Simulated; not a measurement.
# Preparing In2Si2O7 (C2/m) as a host crystal

Aim: the runs on the perfect crystal In2Si2O7 (C2/m) that a defect calculation needs first.

Method: plane-wave PAW DFT, PBEsol; relaxation of the defect-free supercell in its symmetry, in the first sound run; inputs show where later runs differ.

## 1. The structure

The cell holds 44 atoms: 8 In, 8 Si and 28 O. Its edges and angles: a = 9.855 Å, b = 7.251 Å, c = 10.900 Å, α = 62.0°, β = 50.8°, γ = 77.5°.

## 2. Defect free supercell relaxed in its symmetry

This cell, the one that will hold the defects, is built from the relaxed host. Its coarser k-points can move the atoms a little, so it is relaxed from the symmetric sites, as the reference for the test of stability.

Contents of pristine.symmetric/input.yaml:

```yaml
crystal:
  lattice:
    - [-1.0404727708, 8.6492347704, 4.608446634]
    - [5.5926357278, 0.0, 4.6144771005]
    - [6.6331084986, 8.6492347704, 0.0060304665]
  atoms:
    - { symbol: In, position: [0.3462063595, 0.6537936405, 0.3462063595] }
    - { symbol: In, position: [0.3462063595, 0.6537936405, 0.8462063595] }
    - { symbol: In, position: [0.8462063595, 0.1537936405, 0.3462063595] }
    - { symbol: In, position: [0.8462063595, 0.1537936405, 0.8462063595] }
    - { symbol: In, position: [0.1537936405, 0.8462063595, 0.1537936405] }
    - { symbol: In, position: [0.1537936405, 0.8462063595, 0.6537936405] }
    - { symbol: In, position: [0.6537936405, 0.3462063595, 0.1537936405] }
    - { symbol: In, position: [0.6537936405, 0.3462063595, 0.6537936405] }
    - { symbol: Si, position: [0.0940406808, 0.3157150207, 0.4059593192] }
    - { symbol: Si, position: [0.0940406808, 0.3157150207, 0.9059593192] }
    - { symbol: Si, position: [0.5940406808, 0.8157150207, 0.4059593192] }
    - { symbol: Si, position: [0.5940406808, 0.8157150207, 0.9059593192] }
    - { symbol: Si, position: [0.4059593192, 0.1842849793, 0.0940406808] }
    - { symbol: Si, position: [0.4059593192, 0.1842849793, 0.5940406808] }
    - { symbol: Si, position: [0.9059593192, 0.6842849793, 0.0940406808] }
    - { symbol: Si, position: [0.9059593192, 0.6842849793, 0.5940406808] }
    - { symbol: O, position: [0.4301460336, 0.3512467389, 0.4130683064] }
    - { symbol: O, position: [0.4301460336, 0.3512467389, 0.9130683064] }
    - { symbol: O, position: [0.9301460336, 0.8512467389, 0.4130683064] }
    - { symbol: O, position: [0.9301460336, 0.8512467389, 0.9130683064] }
    - { symbol: O, position: [0.4130683064, 0.805538921, 0.4301460336] }
    - { symbol: O, position: [0.4130683064, 0.805538921, 0.9301460336] }
    - { symbol: O, position: [0.9130683064, 0.305538921, 0.4301460336] }
    - { symbol: O, position: [0.9130683064, 0.305538921, 0.9301460336] }
    - { symbol: O, position: [0.0698539664, 0.1487532611, 0.0869316936] }
    - { symbol: O, position: [0.0698539664, 0.1487532611, 0.5869316936] }
    - { symbol: O, position: [0.5698539664, 0.6487532611, 0.0869316936] }
    - { symbol: O, position: [0.5698539664, 0.6487532611, 0.5869316936] }
    - { symbol: O, position: [0.0869316936, 0.694461079, 0.0698539664] }
    - { symbol: O, position: [0.0869316936, 0.694461079, 0.5698539664] }
    - { symbol: O, position: [0.5869316936, 0.194461079, 0.0698539664] }
    - { symbol: O, position: [0.5869316936, 0.194461079, 0.5698539664] }
    - { symbol: O, position: [0.25, 0.25, 0.25] }
    - { symbol: O, position: [0.25, 0.25, 0.75] }
    - { symbol: O, position: [0.75, 0.75, 0.25] }
    - { symbol: O, position: [0.75, 0.75, 0.75] }
    - { symbol: O, position: [0.3373103511, 0.9451812357, 0.1626896489] }
    - { symbol: O, position: [0.3373103511, 0.9451812357, 0.6626896489] }
    - { symbol: O, position: [0.8373103511, 0.4451812357, 0.1626896489] }
    - { symbol: O, position: [0.8373103511, 0.4451812357, 0.6626896489] }
    - { symbol: O, position: [0.1626896489, 0.5548187643, 0.3373103511] }
    - { symbol: O, position: [0.1626896489, 0.5548187643, 0.8373103511] }
    - { symbol: O, position: [0.6626896489, 0.0548187643, 0.3373103511] }
    - { symbol: O, position: [0.6626896489, 0.0548187643, 0.8373103511] }
basis:
  ecutwfc: 420
  xc_grid: 2
hamiltonian:
  xc: pbesol
kpoints:
  mp_grid: { grid: [1, 1, 1] }
scf:
  occupations: { method: fermi_dirac, width: 0.01 }
  max_iter: 100
  lower_state_search: "off"
output:
  forces: true
relax:
  f_tol: 0.015
  max_steps: 60
  escape_saddle: false
checkpoint:
  write: "../pristine.symmetric.run"
  compress: false
  write_wavefunctions: false
  write_every: 100000
```

Command:

```sh
$ dft run input.yaml --threads 4 --pin off --max-ram 9420MiB --backend cpu --events-out ev --progress --plain --runs-dir out
```

Numbers of over 12 decimals in the logs are rounded to 6 here.

Log:

```text
[... repeated set-up lines and file paths are left out, and long positions are rounded to six places ...]
Engine: dft, aarch64-unknown-linux-gnu
Pseudopotentials: kind: paw
Pseudopotential: In, paw, valence charge 13, recommended cutoff 420 eV (normal), In.paw
Pseudopotential: Si, paw, valence charge 4, recommended cutoff 420 eV (normal), Si.paw
Pseudopotential: O, paw, valence charge 6, recommended cutoff 420 eV (normal), O.paw
Functional definition: PBEsol
  exchange = pbesol_x
  correlation = pbesol_c
Crystal: 44 atoms, lattice volume = 528.894 Å³
Basis set: ecut = 420 eV, 10349 PW (Γ), exchange–correlation on 144×100×150 points (8 copies of the dense FFT grid, shifted against one another)
Bands: 196, of which v1, the nominal top of the filled ones, is band 152 counted from 1 (151 counted from 0)
Symmetry: 16 space group operations
Space group: C2/m (ITA 12), of the structure as read, at distance tolerance 8.1e-5 Å
k-points: 1
Non-local potential: In, projectors of the file, l = 0: 2, l = 1: 2, l = 2: 2, l = 3: 2
Non-local potential: Si, projectors of the file, l = 0: 2, l = 1: 2, l = 2: 2
Non-local potential: O, projectors of the file, l = 0: 2, l = 1: 2, l = 2: 1
PAW form: soft (Blöchl's): semilocal exchange-correlation on the pseudo side does not see the compensation charge
PAW frozen core: In, regenerated for the run's functional, and the local potential with it (the file was generated under x = pbe(κ = 0.804, μ = 0.219515), c = pbe(β = 0.066725))
PAW frozen core: Si, regenerated for the run's functional, and the local potential with it (the file was generated under x = pbe(κ = 0.804, μ = 0.219515), c = pbe(β = 0.066725))
PAW frozen core: O, regenerated for the run's functional, and the local potential with it (the file was generated under x = pbe(κ = 0.804, μ = 0.219515), c = pbe(β = 0.066725))
PAW one-centre angular grid: In, 590 points (default); XC on 64 Gauss nodes
PAW one-centre angular grid: Si, 110 points (default); XC on 64 Gauss nodes
PAW one-centre angular grid: O, 110 points (default); XC on 64 Gauss nodes
Initial density: superposition of atomic densities (neutral atoms: chi_scale 0, normalization atom), corrected by the library's trained network
Initial wavefunctions: pseudopotential atomic-orbital guess
Functional: x = pbesol(κ = 0.804, μ = 0.123457), c = pbesol(β = 0.046)
SCF iter   1: F=—  HF=-64908.952821 eV  |F-HF|=—  |Δ(HF+E_count)|=         —  Δρ=1.41e-2  dr2=7.89e-1  ethr=1.77e-3  ⟨swp⟩=6.0  Hψ=860  notcnv=0  defer=9
preconditioner: auto → Resta (q_TF=auto, 2.488 Å⁻¹)  ε∞=3.9  [insulator: Δε(μ)=2.731 eV  Ē_g=16.620 eV  σ=0.010 eV  W_gap=1.00  n_scr=138 (ndim 8)  ℏωp=28.2 eV  f_vac=0.055  D(μ)=0.00/eV (n_scr^D=0)  ε∞_Penn≈3.9]
SCF iter   2: F=—  HF=-64908.725237 eV  |F-HF|=—  |Δ(HF+E_count)|=   2.28e-1  Δρ=2.14e-3  dr2=1.26e-2  ethr=2.59e-4  ⟨swp⟩=2.0  Hψ=317  notcnv=0  defer=36
SCF iter   3: F=—  HF=-64908.724087 eV  |F-HF|=—  |Δ(HF+E_count)|=   1.15e-3  Δρ=9.80e-4  dr2=3.21e-3  ethr=4.16e-6  ⟨swp⟩=2.0  Hψ=292  notcnv=0  defer=36
SCF iter   4: F=—  HF=-64908.724244 eV  |F-HF|=—  |Δ(HF+E_count)|=   1.56e-4  Δρ=2.48e-4  dr2=2.85e-4  ethr=1.05e-6  ⟨swp⟩=3.0  Hψ=316  notcnv=0  defer=36
SCF iter   5: F=—  HF=-64908.724288 eV  |F-HF|=—  |Δ(HF+E_count)|=   4.42e-5  Δρ=1.13e-4  dr2=4.50e-5  ethr=9.37e-8  ⟨swp⟩=2.0  Hψ=312  notcnv=0  defer=36
SCF iter   6: F=-64908.724297 eV  HF=-64908.724293 eV  |F-HF|=4.05e-6  |Δ(HF+E_count)|=   4.93e-6  Δρ=2.96e-5  dr2=3.51e-6  ethr=1.85e-9  ⟨swp⟩=3.0  Hψ=719  notcnv=0
SCF 1 converged in 6 iterations: F = -64908.724297 eV  dr2 = 3.51e-6
  greatest PAW one-centre occupation: 0.991 electrons in one spin orbital (limit 2), on the In atom at site 7 (counted from 0), in its partial waves of l = 2
relax step   1: F+E_penalty+E_count = -64908.72429675 eV  Δ(F+E_penalty+E_count) = +0.000e0 eV  max|allowed force component| = 1.045e-1 eV/Å  Δτ_max = 0.0000 Å  (6 SCF iters, dr2 threshold 5.63e-6 eV, accepted)
[... the SCF cycles and remarks between the steps are left out from here to the last step ...]
relax step   2: F+E_penalty+E_count = -64908.72844577 eV  Δ(F+E_penalty+E_count) = -4.149e-3 eV  max|allowed force component| = 3.536e-2 eV/Å  Δτ_max = 0.0104 Å  (5 SCF iters, dr2 threshold 6.83e-7 eV, accepted)
SCF iter   1: F=—  HF=-64908.729119 eV  |F-HF|=—  |Δ(HF+E_count)|=         —  Δρ=2.88e-4  dr2=2.67e-4  ethr=4.08e-7  ⟨swp⟩=2.0  Hψ=394  notcnv=0  defer=36
SCF iter   2: F=—  HF=-64908.729057 eV  |F-HF|=—  |Δ(HF+E_count)|=   6.18e-5  Δρ=1.34e-4  dr2=5.44e-5  ethr=8.78e-8  ⟨swp⟩=2.0  Hψ=266  notcnv=0  defer=36
SCF iter   3: F=—  HF=-64908.729172 eV  |F-HF|=—  |Δ(HF+E_count)|=   1.15e-4  Δρ=3.32e-5  dr2=4.65e-6  ethr=1.79e-8  ⟨swp⟩=2.0  Hψ=282  notcnv=0  defer=36
SCF iter   4: F=—  HF=-64908.729172 eV  |F-HF|=—  |Δ(HF+E_count)|=   6.51e-7  Δρ=1.46e-5  dr2=8.37e-7  ethr=1.53e-9  ⟨swp⟩=2.0  Hψ=303  notcnv=0  defer=36
SCF iter   5: F=-64908.729172 eV  HF=-64908.729172 eV  |F-HF|=5.55e-9  |Δ(HF+E_count)|=   9.95e-8  Δρ=3.43e-6  dr2=6.31e-8  ethr=3.29e-11  ⟨swp⟩=3.0  Hψ=659  notcnv=0
SCF 3 converged in 5 iterations: F = -64908.729172 eV  dr2 = 6.31e-8
relax step   3: F+E_penalty+E_count = -64908.72917161 eV  Δ(F+E_penalty+E_count) = -7.258e-4 eV  max|allowed force component| = 1.024e-2 eV/Å  Δτ_max = 0.0014 Å  (5 SCF iters, accepted)
SCF converged after 5 iterations
Free energy (F): -64908.729172 eV
Harris-Foulkes:  -64908.729172 eV  (|F-HF|=5.55e-9)
Internal energy: -64908.729172 eV  (E = F + TS)
E sigma→0 (E₀):  -64908.729172 eV
Fermi energy:    7.704701 eV
--- Per-component energies (eV) ---
  E_band       = -500.715526
  E_kinetic    = 7274.037211
  E_local      = -20401.015644  (includes V_loc(G=0)·N_el)
  E_nonlocal   = 4533.470899
  E_hartree    = 7713.908771
  E_xc         = -4180.013570
  E_vxc        = -3789.069595  (∫ρ·V_xc dr)
  E_paw        = -41003.088551  (= ΣΔE_a)
  E_vpaw       = -3546.030077  (= ΣTr[D̂ρ^β])
  E_aug_tail   = 0.070243  (compensation charges beyond the density's cutoff)
  E_ewald      = -18849.226296
  E_core_change = 3.127767  (= ΣΔE_core)
  E_smearing   = -0.000000  (= −TS)
  E_closure    = -0.000000  (closes the sum)
  Σ components = -64908.729172   (vs F -64908.729172, Δ=0.00e0)
--- Forces (eV/Å), atoms counted from 1 ---
  atom   1  In     0.00000000     0.00618508     0.00000000
  atom   2  In     0.00000000     0.00618508     0.00000000
  atom   3  In     0.00000000     0.00618508     0.00000000
  atom   4  In     0.00000000     0.00618508     0.00000000
  atom   5  In    -0.00000000    -0.00618508    -0.00000000
  atom   6  In    -0.00000000    -0.00618508    -0.00000000
  atom   7  In    -0.00000000    -0.00618508    -0.00000000
  atom   8  In    -0.00000000    -0.00618508    -0.00000000
  atom   9  Si     0.01024152    -0.00000000     0.00557220
  atom  10  Si     0.01024152    -0.00000000     0.00557220
  atom  11  Si     0.01024152    -0.00000000     0.00557220
  atom  12  Si     0.01024152    -0.00000000     0.00557220
  atom  13  Si    -0.01024152     0.00000000    -0.00557220
  atom  14  Si    -0.01024152     0.00000000    -0.00557220
  atom  15  Si    -0.01024152     0.00000000    -0.00557220
  atom  16  Si    -0.01024152     0.00000000    -0.00557220
  atom  17  O      0.00782820     0.00395064    -0.00165366
  atom  18  O      0.00782820     0.00395064    -0.00165366
  atom  19  O      0.00782820     0.00395064    -0.00165366
  atom  20  O      0.00782820     0.00395064    -0.00165366
  atom  21  O     -0.00782820     0.00395064     0.00165366
  atom  22  O     -0.00782820     0.00395064     0.00165366
  atom  23  O     -0.00782820     0.00395064     0.00165366
  atom  24  O     -0.00782820     0.00395064     0.00165366
  atom  25  O     -0.00782820    -0.00395064     0.00165366
  atom  26  O     -0.00782820    -0.00395064     0.00165366
  atom  27  O     -0.00782820    -0.00395064     0.00165366
  atom  28  O     -0.00782820    -0.00395064     0.00165366
  atom  29  O      0.00782820    -0.00395064    -0.00165366
  atom  30  O      0.00782820    -0.00395064    -0.00165366
  atom  31  O      0.00782820    -0.00395064    -0.00165366
  atom  32  O      0.00782820    -0.00395064    -0.00165366
  atom  33  O     -0.00000000     0.00000000    -0.00000000
  atom  34  O     -0.00000000     0.00000000    -0.00000000
  atom  35  O      0.00000000    -0.00000000     0.00000000
  atom  36  O      0.00000000    -0.00000000     0.00000000
  atom  37  O      0.00109902    -0.00000000     0.00211240
  atom  38  O      0.00109902    -0.00000000     0.00211240
  atom  39  O      0.00109902    -0.00000000     0.00211240
  atom  40  O      0.00109902    -0.00000000     0.00211240
  atom  41  O     -0.00109902     0.00000000    -0.00211240
  atom  42  O     -0.00109902     0.00000000    -0.00211240
  atom  43  O     -0.00109902     0.00000000    -0.00211240
  atom  44  O     -0.00109902     0.00000000    -0.00211240
  max |Σ_I F_I| component: 8.67e-18 eV/Å
--- Relaxed structure (3 steps of the walk, 3 accepted, 0 SCFs on fresh bases) ---
  F+E_penalty+E_count = -64908.72917161 eV   max|allowed force component| = 1.024e-2 eV/Å
  atoms:
    - { symbol: In, position: [0.346076, 0.653924, 0.346076] }
    - { symbol: In, position: [0.346076, 0.653924, 0.846076] }
    - { symbol: In, position: [0.846076, 0.153924, 0.346076] }
    - { symbol: In, position: [0.846076, 0.153924, 0.846076] }
    - { symbol: In, position: [0.153924, 0.846076, 0.153924] }
    - { symbol: In, position: [0.153924, 0.846076, 0.653924] }
    - { symbol: In, position: [0.653924, 0.346076, 0.153924] }
    - { symbol: In, position: [0.653924, 0.346076, 0.653924] }
    - { symbol: Si, position: [0.093839, 0.315298, 0.406161] }
    - { symbol: Si, position: [0.093839, 0.315298, 0.906161] }
    - { symbol: Si, position: [0.593839, 0.815298, 0.406161] }
    - { symbol: Si, position: [0.593839, 0.815298, 0.906161] }
    - { symbol: Si, position: [0.406161, 0.184702, 0.093839] }
    - { symbol: Si, position: [0.406161, 0.184702, 0.593839] }
    - { symbol: Si, position: [0.906161, 0.684702, 0.093839] }
    - { symbol: Si, position: [0.906161, 0.684702, 0.593839] }
    - { symbol: O, position: [0.430282, 0.351873, 0.413122] }
    - { symbol: O, position: [0.430282, 0.351873, 0.913122] }
    - { symbol: O, position: [0.930282, 0.851873, 0.413122] }
    - { symbol: O, position: [0.930282, 0.851873, 0.913122] }
    - { symbol: O, position: [0.413122, 0.804724, 0.430282] }
    - { symbol: O, position: [0.413122, 0.804724, 0.930282] }
    - { symbol: O, position: [0.913122, 0.304724, 0.430282] }
    - { symbol: O, position: [0.913122, 0.304724, 0.930282] }
    - { symbol: O, position: [0.069718, 0.148127, 0.086878] }
    - { symbol: O, position: [0.069718, 0.148127, 0.586878] }
    - { symbol: O, position: [0.569718, 0.648127, 0.086878] }
    - { symbol: O, position: [0.569718, 0.648127, 0.586878] }
    - { symbol: O, position: [0.086878, 0.695276, 0.069718] }
    - { symbol: O, position: [0.086878, 0.695276, 0.569718] }
    - { symbol: O, position: [0.586878, 0.195276, 0.069718] }
    - { symbol: O, position: [0.586878, 0.195276, 0.569718] }
    - { symbol: O, position: [0.250000, 0.250000, 0.25] }
    - { symbol: O, position: [0.250000, 0.250000, 0.75] }
    - { symbol: O, position: [0.750000, 0.750000, 0.250000] }
    - { symbol: O, position: [0.750000, 0.750000, 0.750000] }
    - { symbol: O, position: [0.338522, 0.945681, 0.161478] }
    - { symbol: O, position: [0.338522, 0.945681, 0.661478] }
    - { symbol: O, position: [0.838522, 0.445681, 0.161478] }
    - { symbol: O, position: [0.838522, 0.445681, 0.661478] }
    - { symbol: O, position: [0.161478, 0.554319, 0.338522] }
    - { symbol: O, position: [0.161478, 0.554319, 0.838522] }
    - { symbol: O, position: [0.661478, 0.054319, 0.338522] }
    - { symbol: O, position: [0.661478, 0.054319, 0.838522] }
```

Run time: 5.8 s. Hardware: 4 threads of Arm Neoverse V1, shared host; peak memory 0.69 GiB; 21 s of CPU time.

Step by step:

```csv
step,energy less that of the first step (eV),largest force component (eV/Å)
1,0.0000,0.1045
2,-0.0041,0.0354
3,-0.0049,0.0102
```

The run keeps the 16 symmetry operations that it works with, so distortions that break them were not tested.

The atoms that moved most (Å):

```csv
atom,dx,dy,dz,length
O42,0.007,0.000,-0.008,0.010
O44,0.007,0.000,-0.008,0.010
O43,0.007,0.000,-0.008,0.010
O41,0.007,0.000,-0.008,0.010
O38,-0.007,0.000,0.008,0.010
O37,-0.007,0.000,0.008,0.010
O39,-0.007,0.000,0.008,0.010
O40,-0.007,0.000,0.008,0.010
```

First to last step the energy falls by 0.005 eV; the largest move, 0.010 Å, is that of O42 and 7 other atoms alike.

(Continued in part 2 of 2.)

[Logs are printed without paths, hosts, clocks, repeated set-up lines and the standing remarks that a program may print on its own settings, such as how far it seeks lower states.]

[Hosts, paths, dates, database ids (printed as entryN), source tags and the programs' standing remarks are cut or masked in the printed files.]

[Runs of the host that timed out are not shown.]

[For some hosts the program warned that the k-mesh of the response run may be too coarse for force constants and the static dielectric constant; such warnings are not always shown.]
